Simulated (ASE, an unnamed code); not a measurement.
# NaC3O3 (Fddd) (112 atoms): geometry optimisation, part 2 of 3

How does NaC3O3 (Fddd) (112 atoms) relax, and what do bonds, charges and levels look like afterwards?

unnamed code; Kohn-Sham DFT, r2SCAN, PAW (set soft_2), plane waves.

So far. Step 3 (Relaxation): The relaxation changed the energy by -204 meV/atom, and atoms moved by 0.11 Å r.m.s., 0.29 Å at most.

**4. Structure statistics after relaxation**

Bonds before and after, by the cutoffs listed below:

```tsv
pair	bonds before	bonds after	mean before (Å)	mean after (Å)	spread before (Å)	spread after (Å)
C-C	48	48	1.477	1.473	0.096	0.001
C-O	48	48	1.249	1.242	0.088	0.001
```

Density 2.18 g/cm³, 11.64 Å³ an atom.

Pair distribution functions g(r), in bins of 0.2 Å:

```tsv
r (Å)	total	C-C	C-O	C-Na	O-O	O-Na	Na-Na
1.20	2.65	0.00	7.20	0.00	0.00	0.00	0.00
1.40	1.82	9.95	0.00	0.00	0.00	0.00	0.00
1.60	0.00	0.00	0.00	0.00	0.00	0.00	0.00
1.80	0.00	0.00	0.00	0.00	0.00	0.00	0.00
2.00	0.00	0.00	0.00	0.00	0.00	0.00	0.00
2.20	0.00	0.00	0.00	0.00	0.00	0.00	0.00
2.40	2.29	0.00	3.87	0.00	0.00	7.05	0.00
2.60	1.07	3.39	0.00	0.00	0.25	3.31	0.00
2.80	0.88	0.00	0.00	0.00	3.27	2.29	0.00
3.00	0.61	1.25	0.78	0.00	0.26	0.39	0.00
3.20	1.73	0.00	1.12	7.52	2.12	0.00	0.00
3.40	0.86	1.30	0.78	0.96	0.88	0.00	2.85
3.60	1.40	0.57	2.23	0.00	2.60	0.00	0.00
3.80	0.43	0.51	0.88	0.00	0.09	0.00	0.00
4.00	0.45	1.75	0.10	0.00	0.37	0.00	1.22
4.20	0.83	0.00	1.34	1.68	0.41	0.00	2.59
4.40	1.35	0.38	1.78	2.38	1.14	1.01	0.00
4.60	1.69	1.00	1.71	3.62	1.48	0.85	3.04
4.80	0.91	0.57	0.73	0.00	1.45	2.20	0.00
5.00	1.38	1.23	0.99	0.00	0.86	4.28	5.03
5.20	0.90	1.06	0.63	0.17	1.45	1.51	0.15
5.40	0.68	0.47	0.52	1.80	1.00	0.00	0.00
5.60	0.85	1.66	0.46	3.03	0.00	0.00	0.00
5.80	0.99	1.01	1.46	0.25	1.27	0.00	0.00
6.00	0.73	0.77	0.76	0.36	1.42	0.02	0.00
6.20	0.84	1.11	1.00	0.26	0.53	1.12	0.00
6.40	1.31	1.10	1.68	1.85	0.73	1.08	0.00
6.60	0.80	0.84	0.85	0.12	0.49	1.64	1.38
```

Bonds by pair of elements; cutoffs follow the first minimum of g(r), held within bounds set by covalent radii, and pairs that aren't listed don't count as bonded:

```tsv
pair A-B	cutoff (Å)	bonds	mean length (Å)	spread (Å)	shortest (Å)	B about A	A about B
C-C	1.88	48	1.47	0.001	1.47	2	2
C-O	1.62	48	1.24	0.001	1.24	1	1
O-Na	2.73	96	2.50	0.046	2.45	2	6
```

The cutoff for O-Na falls short of the minimum of g(r), so counts run low and odd coordinations can be artefacts.

How many atoms have how many bonded neighbours:

```tsv
element	mean	3	6
C	3	48	0
Na	6	0	16
O	3	48	0
```

Bond angles (no mean is given where the spread exceeds 20°):

```tsv
angle	count	mean (°)	spread (°)
O-Na-O	240	-	-
C-O-Na	96	111	1
C-C-O	96	120	0.4
Na-O-Na	48	120	13.7
C-C-C	48	120	0.2
```

Rings of the network by King's shortest-path rule, up to 12 atoms, one path for each pair of neighbours; H, halogens, alkali and alkaline-earth atoms are left out, and the last column divides by all other atoms, bonded or not:

```tsv
ring size (atoms)	rings	per network atom
6	8	0.083
```

All rings counted have 6 atoms.

**5. Single point at the relaxed geometry**

One more single point at the end of the walk gives the fuller output and checks the residual forces.

Input file input.yaml:

```yaml
crystal:
  lattice:
    - [7.9248, 0.0, 0.0]
    - [0.0, 11.4835, 0.0]
    - [0.0, 0.0, 14.3208]
  atoms:
    - { symbol: Na, position: [0.74535, 0.89677, 0.2516] }
    - { symbol: Na, position: [0.24574, 0.10319, 0.24963] }
    - { symbol: Na, position: [0.24743, 0.89491, 0.7513] }
    - { symbol: Na, position: [0.7474, 0.10107, 0.7499] }
    - { symbol: Na, position: [0.50254, 0.35231, 0.99572] }
    - { symbol: Na, position: [0.99941, 0.14745, 0.99566] }
    - { symbol: Na, position: [0.0043, 0.35284, 0.49561] }
    - { symbol: Na, position: [0.50092, 0.1451, 0.49597] }
    - { symbol: Na, position: [0.7558, 0.39543, 0.748] }
    - { symbol: Na, position: [0.2561, 0.60072, 0.74876] }
    - { symbol: Na, position: [0.25582, 0.39693, 0.2479] }
    - { symbol: Na, position: [0.75566, 0.60293, 0.24982] }
    - { symbol: Na, position: [0.49905, 0.85016, 0.50455] }
    - { symbol: Na, position: [0.00215, 0.64529, 0.5037] }
    - { symbol: Na, position: [0.99896, 0.85438, 0.00437] }
    - { symbol: Na, position: [0.50199, 0.64664, 0.00389] }
    - { symbol: C, position: [0.75146, 0.24997, 0.14349] }
    - { symbol: C, position: [0.25051, 0.75017, 0.15047] }
    - { symbol: C, position: [0.25103, 0.24891, 0.84946] }
    - { symbol: C, position: [0.75083, 0.74923, 0.85656] }
    - { symbol: C, position: [0.49506, 0.99952, 0.10336] }
    - { symbol: C, position: [0.00603, 0.5007, 0.10167] }
    - { symbol: C, position: [0.99596, 0.99932, 0.39739] }
    - { symbol: C, position: [0.50647, 0.49878, 0.39551] }
    - { symbol: C, position: [0.75106, 0.74818, 0.65055] }
    - { symbol: C, position: [0.25219, 0.24865, 0.64342] }
    - { symbol: C, position: [0.25102, 0.74887, 0.35644] }
    - { symbol: C, position: [0.75205, 0.24929, 0.34951] }
    - { symbol: C, position: [0.50637, 0.49851, 0.60156] }
    - { symbol: C, position: [0.99703, 0.99806, 0.60333] }
    - { symbol: C, position: [0.00508, 0.49906, 0.89571] }
    - { symbol: C, position: [0.49657, 0.99895, 0.89731] }
    - { symbol: C, position: [0.91156, 0.24265, 0.19516] }
    - { symbol: C, position: [0.09063, 0.75723, 0.20253] }
    - { symbol: C, position: [0.09132, 0.24204, 0.79726] }
    - { symbol: C, position: [0.91077, 0.75697, 0.8047] }
    - { symbol: C, position: [0.33548, 0.00673, 0.05116] }
    - { symbol: C, position: [0.16574, 0.49328, 0.04962] }
    - { symbol: C, position: [0.15621, 0.00664, 0.44909] }
    - { symbol: C, position: [0.3465, 0.49113, 0.44741] }
    - { symbol: C, position: [0.91097, 0.74108, 0.70251] }
    - { symbol: C, position: [0.09203, 0.25706, 0.69502] }
    - { symbol: C, position: [0.09097, 0.74168, 0.3047] }
    - { symbol: C, position: [0.9119, 0.25684, 0.29745] }
    - { symbol: C, position: [0.34645, 0.5062, 0.54966] }
    - { symbol: C, position: [0.15664, 0.98959, 0.5512] }
    - { symbol: C, position: [0.16538, 0.5057, 0.94727] }
    - { symbol: C, position: [0.33612, 0.99341, 0.94881] }
    - { symbol: C, position: [0.4118, 0.24089, 0.69558] }
    - { symbol: C, position: [0.59099, 0.75455, 0.70237] }
    - { symbol: C, position: [0.5919, 0.24203, 0.2977] }
    - { symbol: C, position: [0.41079, 0.75673, 0.30452] }
    - { symbol: C, position: [0.83678, 0.00507, 0.55174] }
    - { symbol: C, position: [0.66647, 0.49259, 0.54973] }
    - { symbol: C, position: [0.65609, 0.00722, 0.94953] }
    - { symbol: C, position: [0.84533, 0.49155, 0.94782] }
    - { symbol: C, position: [0.41064, 0.74245, 0.20222] }
    - { symbol: C, position: [0.59174, 0.2575, 0.1955] }
    - { symbol: C, position: [0.59101, 0.74072, 0.80467] }
    - { symbol: C, position: [0.41142, 0.25551, 0.79786] }
    - { symbol: C, position: [0.84584, 0.5081, 0.04997] }
    - { symbol: C, position: [0.65543, 0.99197, 0.05181] }
    - { symbol: C, position: [0.66649, 0.50553, 0.44736] }
    - { symbol: C, position: [0.83621, 0.99219, 0.44942] }
    - { symbol: O, position: [0.75233, 0.24899, 0.43634] }
    - { symbol: O, position: [0.25118, 0.74831, 0.44332] }
    - { symbol: O, position: [0.2526, 0.24825, 0.55657] }
    - { symbol: O, position: [0.75124, 0.74853, 0.56369] }
    - { symbol: O, position: [0.49728, 0.99746, 0.81044] }
    - { symbol: O, position: [0.00469, 0.49916, 0.80886] }
    - { symbol: O, position: [0.99751, 0.99882, 0.69018] }
    - { symbol: O, position: [0.5063, 0.49752, 0.68843] }
    - { symbol: O, position: [0.75072, 0.74987, 0.9434] }
    - { symbol: O, position: [0.25055, 0.2491, 0.93633] }
    - { symbol: O, position: [0.25033, 0.75077, 0.06363] }
    - { symbol: O, position: [0.75117, 0.25002, 0.05662] }
    - { symbol: O, position: [0.50637, 0.49914, 0.30867] }
    - { symbol: O, position: [0.99559, 0.99972, 0.31055] }
    [... 28 atom lines left out ...]
    - { symbol: O, position: [0.54787, 0.22862, 0.6538] }
    - { symbol: O, position: [0.45475, 0.7651, 0.66035] }
    - { symbol: O, position: [0.79209, 0.02018, 0.90779] }
    - { symbol: O, position: [0.70948, 0.47815, 0.90608] }
    - { symbol: O, position: [0.70081, 0.01554, 0.594] }
    - { symbol: O, position: [0.8028, 0.48284, 0.59181] }
kpoints:
  mp_grid: { grid: [2, 1, 1] }
hamiltonian:
  xc: r2scan
scf:
  occupations: { method: fermi_dirac, width: 0.05 }
output:
  forces: true
  stress: true
  populations: true
  dos:
    method: { smearing: { sigma: 0.15 } }
    de: 0.1
    projected: { site_lists: { C: [C], Na: [Na], O: [O] } }
  eigenvalues: true
  write_density: true
  write_potential: true
  volumetric_format: npy
  elf: true
```

The run is started by

```sh
> dft run input.yaml --threads 8 --pin off --max-ram 15872MiB --backend cpu --events-out ev --progress --plain --runs-dir out
```

Numbers of over 12 decimals in the logs are rounded to 6 here.

Log:

```text
[...]
Crystal: 112 atoms, lattice volume = 1303.256 Å³
Basis set: ecut = 500 eV, 33133 PW (Γ), exchange–correlation on 240×360×432 points (64 copies of the dense FFT grid, shifted against one another)
Bands: 424, of which v1, the nominal top of the filled ones, is band 312 counted from 1 (311 counted from 0)
Symmetry: 1 space group operations
[...]
k-points: 2
[...]
SCF iter   1: F=—  HF=-63174.359971 eV  |F-HF|=—  |Δ(HF+E_count)|=         —  Δρ=1.56e-2  dr2=3.89e0  dr2_τ=1.41e1  ethr=1.77e-3  ⟨swp⟩=5.5  Hψ=3407  notcnv=0  defer=77
[...]
SCF iter  11: F=-63175.210769 eV  HF=-63175.210769 eV  |F-HF|=7.18e-9  |Δ(HF+E_count)|=   7.03e-8  Δρ=2.03e-6  dr2=5.25e-8  dr2_τ=4.96e-9  ethr=1.60e-11  ⟨swp⟩=19.0  Hψ=7488  notcnv=0
SCF 1 converged in 11 iterations: F = -63175.210769 eV  dr2 = 5.25e-8
[...]
SCF converged after 11 iterations
Free energy (F): -63175.210769 eV
[...]
Internal energy: -63175.210726 eV  (E = F + TS)
E sigma→0 (E₀):  -63175.210748 eV
Entropy (-TS):   -0.000042 eV (-0.000 meV/atom)
Fermi energy:    3.647187 eV
[...]
--- Forces (eV/Å), atoms counted from 1 ---
  atom   1  Na     0.01032417     0.00063674    -0.02445787
  atom   2  Na     0.00917715    -0.00280183     0.01426619
  atom   3  Na     0.00040943    -0.00016693    -0.01855465
  atom   4  Na     0.00150582     0.00438339     0.01396436
  atom   5  Na    -0.01178863     0.00567698     0.00150221
  atom   6  Na     0.00508848    -0.00869736     0.00707031
  atom   7  Na    -0.00997621    -0.00741579     0.00276630
  atom   8  Na     0.00928557    -0.00550880     0.00110917
  atom   9  Na    -0.00967264    -0.00420147     0.01892443
  atom  10  Na    -0.00756092     0.00709109     0.00007056
  atom  11  Na    -0.01497570    -0.00031522     0.00379752
  atom  12  Na    -0.00224226     0.00508947    -0.01918089
  atom  13  Na     0.01970424     0.01523403    -0.00992285
  atom  14  Na    -0.00485347     0.00334449     0.00208268
[...]
atom 111  O     -0.00211519     0.00367485     0.00306703
  atom 112  O     -0.02583574    -0.01150696    -0.01080941
  max |Σ_I F_I| component: 2.34e-4 eV/Å
--- Stress (GPa, compression-positive) ---
       -0.401086      -0.005344      -0.007240
       -0.005344      -0.535666      -0.000995
       -0.007240      -0.000995      -0.561130
  P = ⅓ Tr σ = -0.4993 GPa (-4.993 kbar)
--- Band table (eV) ---
[...]
--- Löwdin populations: 112 sites ---
  site symbol       q [e]
     0     Na      8.2239
     1     Na      8.2240
     2     Na      8.2240
[...]
111      O      6.4440
  spilling = 0.008602 (of n_electrons = 624.000000)
```

The job ended after 54 s (8 threads of Arm Neoverse V2, shared host; peak memory 7.8 GiB).

Read from the output:

* free energy: -63175.2108 eV
* free energy per atom: -564.0644 eV/atom
* SCF cycles: 11
* pressure: -0.4993 GPa
* r.m.s. force component: 0.00929 eV/Å
* longest force: 0.03297 eV/Å
* Fermi energy: 3.647 eV
* gap (highest filled to lowest empty level): 1.108 eV
* spilling of the projection: 0.008602

Löwdin charges by element (they lack the spilled electrons, 0.048 e an atom on average):

```tsv
element	coordination	atoms	mean charge (e)	spread	least	most
C	all	48	0.299	0.0027	0.295	0.302
Na	all	16	0.776	1.0e-4	0.776	0.776
O	all	48	-0.446	0.0041	-0.452	-0.439
```

Density of states as counts of states in windows of 1 eV (from the Fermi level), total and the larger projections:

```tsv
from (eV)	to (eV)	total	O p	C p
-10	-9	16.0	3.9	11.9
-9	-8	4.6	1.9	2.3
-8	-7	45.4	25.8	11.4
-7	-6	80.4	48.7	22.6
-6	-5	17.2	9.8	7.1
-5	-4	37.7	29.3	8.1
-4	-3	36.3	32.2	2.8
-3	-2	49.9	41.0	5.3
-2	-1	19.7	13.9	4.8
-1	0	12.8	8.5	3.8
0	1	21.1	10.0	10.5
1	2	10.9	5.3	5.2
2	4	0.0	0.0	0.0
4	5	26.6	5.7	18.7
```

Between -26 and -10 eV lie 272 more states.

The stored curve holds about 592 of the 624 electrons; the rest, give or take the few that broadening carries across the Fermi level, lie in deeper levels below its range.

The levels nearest the highest filled one (over half full), pooled over k-points and spins:

```tsv
level less the highest filled one (eV)	occupation
-0.328	2
-0.184	2
-0.181	2
-0.106	2
-0.0018	2
0	2
1.11	0
1.11	0
1.23	0
1.24	0
1.26	0
1.30	0
```

(Part 2 of 3 ends here.)

[Logs are printed without paths, hosts, clocks, repeated set-up lines and the standing remarks that a program may print on its own settings, such as how far it seeks lower states.]

[Hosts, paths, dates, database ids (printed as entryN), source tags and the programs' standing remarks are cut or masked in the printed files.]
